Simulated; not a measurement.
# AgBr (Bromargyrite): the PBE gap against the k mesh of the density

Aim: see how gap, energy and time of AgBr (Bromargyrite) follow the k mesh of the density.

Calculated with an electronic-structure code; DFT, PBE, plane waves, PAW; PAW set soft_1.

## (1) The structure

It takes space group Fm-3m (No. 225, cubic). Conventional cell: a = 5.774 Å, b = 5.774 Å, c = 5.774 Å, α = 90.00°, β = 90.00°, γ = 90.00°. Nearest to Ag lie 6 Br at 2.89 Å. Nearest to Br lie 6 Ag at 2.89 Å. Farther neighbours and most contacts between anions are not listed.

The cell and positions come from the Crystallography Open Database and are kept as given unless a step says otherwise.

## (2) k mesh of the density: 2×2×2

input.yaml reads:

```yaml
crystal:
  lattice:
    - [0.0, 2.88725, 2.88725]
    - [2.88725, 0.0, 2.88725]
    - [2.88725, 2.88725, 0.0]
  atoms:
    - { symbol: Ag, position: [0.0, 0.0, 0.0] }
    - { symbol: Br, position: [0.5, 0.5, 0.5] }
kpoints:
  mp_grid: { grid: [2, 2, 2] }
  band_path:
    path:
      - [0.0, 0.0, 0.0]
      - [0.5, 0.0, 0.5]
      - [0.625, 0.25, 0.625]
      - [0.375, 0.375, 0.75]
      - [0.5, 0.5, 0.5]
      - [0.5, 0.25, 0.75]
    npoints: 1
hamiltonian:
  xc: pbe
  pseudopotentials: { kind: paw, paw: { folder: soft_1 } }
scf:
  occupations: { method: fixed }
  n_extra_bands: 4
output:
  eigenvalues: true
```

Started as:

```console
dft run input.yaml --threads 3 --pin off --max-ram 92160MiB --backend cuda --events-out ev --progress --plain --runs-dir out --devices 1 --max-vram 13GiB
```

Numbers of over 12 decimals in the logs are rounded to 6 here.

Log:

```text
scf.n_extra_bands = 4 over 13 filled bands (N_el = 26.0): the run solves 17 bands
GPUs: using 1 of 1 available (devices: 1).
Engine: dft, x86_64-unknown-linux-gnu
Pseudopotentials: kind: paw
Pseudopotential: Ag, paw, valence charge 19, recommended cutoff 420 eV (normal), soft_1/Ag.paw
Pseudopotential: Br, paw, valence charge 7, recommended cutoff 420 eV (normal), soft_1/Br.paw
Functional definition: PBE
  parameter kappa = 0.804
  parameter beta = 0.066725
  exchange = pbe_x(kappa = kappa, mu = beta*pi^2/3)
  correlation = pbe_c(beta = beta)
device memory: the entry about to start is reckoned to put 1.4 GiB on a device that reports 50.1 GiB free (of which the cap on the GPU budget leaves the run 13.0 GiB)
GPU FFT provider: cuFFT
GPU libraries: cuBLAS 13.8.2, cuFFT 12.4.0, cuSOLVER 12.3.4
Crystal: 2 atoms, lattice volume = 48.137 Å³
Basis set: ecut = 420 eV, 941 PW (Γ)
Bands: 17, of which v1, the nominal top of the filled ones, is band 13 counted from 1 (12 counted from 0)
Symmetry: 48 space group operations
Space group: Fm-3m (ITA 225), of the structure as read, at distance tolerance 3.6e-5 Å
k-points: 3 of 8
Non-local potential: Ag, projectors of the file, l = 0: 3, l = 1: 2, l = 2: 2, l = 3: 1
Non-local potential: Br, projectors of the file, l = 0: 2, l = 1: 2, l = 2: 2
PAW form: soft (Blöchl's): semilocal exchange-correlation on the pseudo side does not see the compensation charge
PAW one-centre angular grid: Ag, 590 points (default); XC on 64 Gauss nodes
PAW one-centre angular grid: Br, 110 points (default); XC on 64 Gauss nodes
Initial density: superposition of atomic densities (chi_scale 0.1, normalization cell, long waves kept (reshape's long-wave potential 0.00 eV rms))
Initial wavefunctions: pseudopotential atomic-orbital guess
GPU buffer pool allocated for 27000 grid points (all kernels)
GPU transforms: local potential and band sums: pruned to the plane-wave sphere, on 25×27×27
Functional: x = pbe(κ = 0.804, μ = 0.219515), c = pbe(β = 0.066725)
SCF iter   1: F=—  HF=-10373.767645 eV  |F-HF|=—  |Δ(HF+E_count)|=         —  Δρ=4.29e-2  dr2=8.90e-1  ethr=3.10e-3  ⟨swp⟩=4.0  Hψ=197  notcnv=0  defer=2
preconditioner: auto → none  [insulator: Δε(μ)=0.742 eV  Ē_g=11.029 eV  n_scr=14 (ndim 8)  ℏωp=22.7 eV  f_vac=0.009  ε∞_Penn≈5.2]
SCF iter   2: F=—  HF=-10373.528822 eV  |F-HF|=—  |Δ(HF+E_count)|=   2.39e-1  Δρ=2.18e-2  dr2=1.64e-1  ethr=3.10e-3  ⟨swp⟩=2.7  Hψ=117  notcnv=0  defer=2
SCF iter   3: F=—  HF=-10373.482030 eV  |F-HF|=—  |Δ(HF+E_count)|=   4.68e-2  Δρ=5.99e-3  dr2=6.95e-3  ethr=6.30e-4  ⟨swp⟩=2.7  Hψ=111  notcnv=0  defer=4
SCF iter   4: F=—  HF=-10373.485484 eV  |F-HF|=—  |Δ(HF+E_count)|=   3.45e-3  Δρ=6.69e-4  dr2=3.20e-4  ethr=2.67e-5  ⟨swp⟩=2.3  Hψ=81  notcnv=0  defer=4
SCF iter   5: F=—  HF=-10373.485430 eV  |F-HF|=—  |Δ(HF+E_count)|=   5.42e-5  Δρ=1.55e-4  dr2=1.27e-5  ethr=1.23e-6  ⟨swp⟩=2.0  Hψ=78  notcnv=0  defer=4
SCF iter   6: F=—  HF=-10373.485463 eV  |F-HF|=—  |Δ(HF+E_count)|=   3.32e-5  Δρ=7.33e-5  dr2=3.22e-6  ethr=4.87e-8  ⟨swp⟩=2.3  Hψ=87  notcnv=0
SCF iter   7: F=—  HF=-10373.485462 eV  |F-HF|=—  |Δ(HF+E_count)|=   9.44e-7  Δρ=1.86e-5  dr2=2.13e-7  ethr=1.24e-8  ⟨swp⟩=2.0  Hψ=64  notcnv=0
SCF iter   8: F=-10373.485462 eV  HF=-10373.485462 eV  |F-HF|=4.40e-9  |Δ(HF+E_count)|=   5.04e-8  Δρ=3.00e-6  dr2=5.14e-9  ethr=3.85e-10  ⟨swp⟩=3.3  Hψ=176  notcnv=0
SCF 1 converged in 8 iterations: F = -10373.485462 eV  dr2 = 5.14e-9
[...]
device memory: the entry about to start is reckoned to put 0.8 GiB on a device that reports 49.3 GiB free (of which the cap on the GPU budget leaves the run 13.0 GiB)
NSCF: frozen V_eff on 6 k-points
SCF converged after 8 iterations
Free energy (F): -10373.485462 eV
Harris-Foulkes:  -10373.485462 eV  (|F-HF|=4.40e-9)
Internal energy: -10373.485462 eV  (E = F + TS)
E sigma→0 (E₀):  -10373.485462 eV
Fermi energy:    8.099079 eV
--- Per-component energies (eV) ---
  E_band       = -364.648473
  E_kinetic    = 604.331141
  E_local      = -3226.332064  (includes V_loc(G=0)·N_el)
  E_nonlocal   = 86.167826
  E_hartree    = 1494.973424
  E_xc         = -355.153426
  E_vxc        = -308.939808  (∫ρ·V_xc dr)
  E_paw        = -6272.271469  (= ΣΔE_a)
  E_vpaw       = -509.817291  (= ΣTr[D̂ρ^β])
  E_aug_tail   = 0.000364  (compensation charges beyond the density's cutoff)
  E_ewald      = -2705.201259
  E_smearing   = -0.000000  (= −TS)
  E_closure    = 0.000000  (closes the sum)
  Σ components = -10373.485462   (vs F -10373.485462, Δ=0.00e0)
--- Band table (eV) ---
  k-point 0: bands = [... 9 lower, 5.1548, 6.3531, 6.3531, 6.3531, 8.6668, 17.9268, 17.9268, 17.9268]
  k-point 1: bands = [... 9 lower, 5.4283, 5.7974, 8.0991, 8.0991, 11.7762, 14.5347, 14.7543, 14.7543]
  k-point 2: bands = [... 9 lower, 5.4337, 5.5252, 5.5252, 5.6480, 9.5429, 15.0776, 17.1116, 18.9593]
```

The job ended after 5.8 s (1 × NVIDIA H100 80GB HBM3 (shared by 6 runs) with 3 threads of AMD EPYC 7R13 (Zen 3), shared host; peak memory 0.88 GiB).

In the SCF lines HF is the Harris–Foulkes energy and dr2 the Hartree energy of the density residual, in eV; the loop may stop once dr2 is under the threshold and the program's other checks hold. Hψ counts applications of the Hamiltonian.

This step gave:

```
gap                  : 0.5678 eV
valence top at       : L
conduction bottom at : Γ
least direct gap     : 2.314 eV
```

The gap is indirect, with the least direct gap 1.75 eV higher.

## (3) k mesh of the density: 4×4×4

Changes to input.yaml since step 2:

```diff
@@ -9,3 +9,3 @@
 kpoints:
-  mp_grid: { grid: [2, 2, 2] }
+  mp_grid: { grid: [4, 4, 4] }
   band_path:
```

Log:

```text
[...]
GPUs: using 1 of 1 available (devices: 1).
[...]
GPU FFT provider: cuFFT
GPU libraries: cuBLAS 13.8.2, cuFFT 12.4.0, cuSOLVER 12.3.4
Crystal: 2 atoms, lattice volume = 48.137 Å³
Basis set: ecut = 420 eV, 941 PW (Γ)
Bands: 17, of which v1, the nominal top of the filled ones, is band 13 counted from 1 (12 counted from 0)
[... 1 set-up line as in the run before ...]
[...]
k-points: 8 of 64
[...]
E sigma→0 (E₀):  -10374.410102 eV
Fermi energy:    7.895363 eV
[...]
--- Band table (eV; the first three rows and the last of 8) ---
  k-point 0: bands = [... 9 lower, 5.1626, 6.0310, 6.0310, 6.0310, 8.5655, 17.8173, 17.8173, 17.8173]
  k-point 1: bands = [... 9 lower, 5.3050, 5.6349, 7.1528, 7.1528, 10.7507, 15.0484, 16.1293, 16.1293]
  k-point 2: bands = [... 9 lower, 5.4551, 5.7901, 7.8954, 7.8954, 11.6754, 14.3813, 14.6883, 14.6883]
  k-point 7: bands = [... 9 lower, 5.5624, 5.6582, 5.6582, 6.4076, 11.6511, 15.0285, 15.5660, 15.5660]
[key lines of the parts left out:]
SCF converged after 8 iterations
Free energy (F): -10374.410102 eV
```

It took 7.6 s on 1 × NVIDIA H100 80GB HBM3 (shared by 6 runs) with 3 threads; peak memory 0.86 GiB.

This step gave:

* gap: 0.6701 eV
* valence top at: L
* conduction bottom at: Γ
* least direct gap: 2.534 eV

The gap is 0.670 eV, +0.102 eV from the run before at this level.

## (4) k mesh of the density: 8×8×8 (the default)

input.yaml, the sections that differ from step 3:

```yaml
kpoints:
  mp_grid: { grid: [8, 8, 8] }
  band_path:
    path:
      - [[0.0, 0.0, 0.0], [0.5, 0.0, 0.5], [0.625, 0.25, 0.625]]
      - [[0.375, 0.375, 0.75], [0.0, 0.0, 0.0], [0.5, 0.5, 0.5], [0.5, 0.25, 0.75], [0.5, 0.0, 0.5]]
    npoints: 10
scf:
  occupations: { method: fermi_dirac, width: 0.02 }
  n_extra_bands: 4
output:
  eigenvalues: true
  write_density: true
  write_potential: true
  elf: true
  volumetric_format: npy
# crystal, hamiltonian: as in step 3
```

Log:

```text
[...]
GPUs: using 1 of 1 available (devices: 1).
[...]
GPU FFT provider: cuFFT
GPU libraries: cuBLAS 13.8.2, cuFFT 12.4.0, cuSOLVER 12.3.4
Crystal: 2 atoms, lattice volume = 48.137 Å³
Basis set: ecut = 420 eV, 941 PW (Γ)
Bands: 17, of which v1, the nominal top of the filled ones, is band 13 counted from 1 (12 counted from 0)
[... 1 set-up line as in the run before ...]
[...]
k-points: 29 of 512
[...]
Fermi energy:    8.244920 eV
[...]
--- Band table (eV; the first three rows and the last of 29) ---
  k-point 0: bands = [... 9 lower, 5.1616, 6.0139, 6.0139, 6.0139, 8.5596, 17.8111, 17.8111, 17.8111]
  k-point 1: bands = [... 9 lower, 5.2027, 5.6671, 6.4666, 6.4666, 9.3946, 16.4765, 17.4326, 17.4326]
  k-point 2: bands = [... 9 lower, 5.3045, 5.6317, 7.1408, 7.1408, 10.7420, 15.0425, 16.1251, 16.1251]
  k-point 28: bands = [... 9 lower, 5.5603, 5.6545, 5.6545, 6.4023, 11.6448, 15.0243, 15.5567, 15.5567]
[key lines of the parts left out:]
SCF converged after 8 iterations
Free energy (F): -10374.433266 eV
```

Wall time 4.2 s (1 × NVIDIA H100 80GB HBM3 (shared by 6 runs) with 3 threads); peak memory 0.9 GiB; 4.1 s of CPU time.

This step gave:

```
gap                  : 0.6758 eV
valence top at       : L
conduction bottom at : Γ
least direct gap     : 2.546 eV
```

The gap is 0.676 eV, +0.006 eV from the run before at this level.

## (5) k mesh of the density: 10×10×10

input.yaml, the sections that differ from step 4:

```yaml
kpoints:
  mp_grid: { grid: [10, 10, 10] }
  band_path:
    path:
      - [0.0, 0.0, 0.0]
      - [0.5, 0.0, 0.5]
      - [0.625, 0.25, 0.625]
      - [0.375, 0.375, 0.75]
      - [0.5, 0.5, 0.5]
      - [0.5, 0.25, 0.75]
    npoints: 1
scf:
  occupations: { method: fixed }
  n_extra_bands: 4
output:
  eigenvalues: true
# crystal, hamiltonian: as in step 4
```

Log:

```text
[...]
GPUs: using 1 of 1 available (devices: 1).
[...]
GPU FFT provider: cuFFT
GPU libraries: cuBLAS 13.8.2, cuFFT 12.4.0, cuSOLVER 12.3.4
Crystal: 2 atoms, lattice volume = 48.137 Å³
Basis set: ecut = 420 eV, 941 PW (Γ)
Bands: 17, of which v1, the nominal top of the filled ones, is band 13 counted from 1 (12 counted from 0)
[... 1 set-up line as in the run before ...]
[...]
k-points: 47 of 1000
[...]
Fermi energy:    7.883705 eV
[...]
--- Band table (eV; the first three rows and the last of 47) ---
  k-point 0: bands = [... 9 lower, 5.1616, 6.0137, 6.0137, 6.0137, 8.5595, 17.8110, 17.8110, 17.8110]
  k-point 1: bands = [... 9 lower, 5.1883, 5.7306, 6.3359, 6.3359, 9.1384, 16.8082, 17.6113, 17.6113]
  k-point 2: bands = [... 9 lower, 5.2595, 5.6112, 6.8763, 6.8763, 10.2217, 15.5501, 16.6619, 16.6619]
  k-point 46: bands = [... 9 lower, 5.5592, 5.6192, 5.6518, 6.3666, 11.3228, 15.2946, 15.4491, 15.8853]
[key lines of the parts left out:]
SCF converged after 8 iterations
Free energy (F): -10374.433356 eV
```

It took 6.7 s on 1 × NVIDIA H100 80GB HBM3 (shared by 6 runs) with 3 threads; peak memory 0.88 GiB; 8.4 s of CPU time.

This step gave:

```yaml
gap: 0.6758 eV
valence_top_at: L
conduction_bottom_at: Γ
least_direct_gap: 2.546 eV
```

The gap is 0.676 eV, as in the run before at this level.

## (6) The series

Differences are against the last row; a negative gap means that bands overlap, and a run with a band path holds that path's time. Times are wall times on 1 × NVIDIA H100 80GB HBM3 (shared by 6 runs) with 3 threads of AMD EPYC 7R13 (Zen 3), shared host, good to a factor of about two.

| k mesh of the density | gap (eV) | direct gap (eV) | gap error (eV) | energy error (meV/atom) | irreducible k | time |
| --- | --- | --- | --- | --- | --- | --- |
| 2×2×2 | 0.568 | 2.314 | −0.108 | +473.9 | 3 | 5.8 s |
| 4×4×4 | 0.670 | 2.534 | −0.006 | +11.6 | 8 | 7.6 s |
| 8×8×8 | 0.676 | 2.546 | +0.000 | +0.0 | 29 | 4.2 s |
| 10×10×10 | 0.676 | 2.546 | +0.000 | +0.0 | 47 | 6.7 s |

## (7) Summary of results

| Quantity | Value |
| --- | --- |
| 2×2×2 | 0.568 eV |
| 4×4×4 | 0.670 eV |
| 8×8×8 | 0.676 eV |
| 10×10×10 | 0.676 eV |

In words: The gap holds to 0.02 eV from 4×4×4 on. At 2×2×2 the gap is off by −0.108 eV and the energy by +474 meV/atom. The gap is read over the mesh and added points near the edges, so meshes differ mainly through the density and, for a hybrid, the exchange operator.

[Paths, hosts, dates, memory and timing lines, banners, echoed tables and standing remarks are left out of the program output.]

[Logs are printed without paths, hosts, clocks, repeated set-up lines and the standing remarks that a program may print on its own settings, such as how far it seeks lower states.]

[Runs of the session that timed out or met a known fault of the program may be left out.]

[Cells called generated may have been cut or substituted from an entry of the Crystallography Open Database or the Materials Project.]

[Hosts, paths, dates, database ids (printed as entryN), source tags and the programs' standing remarks are cut or masked in the printed files.]
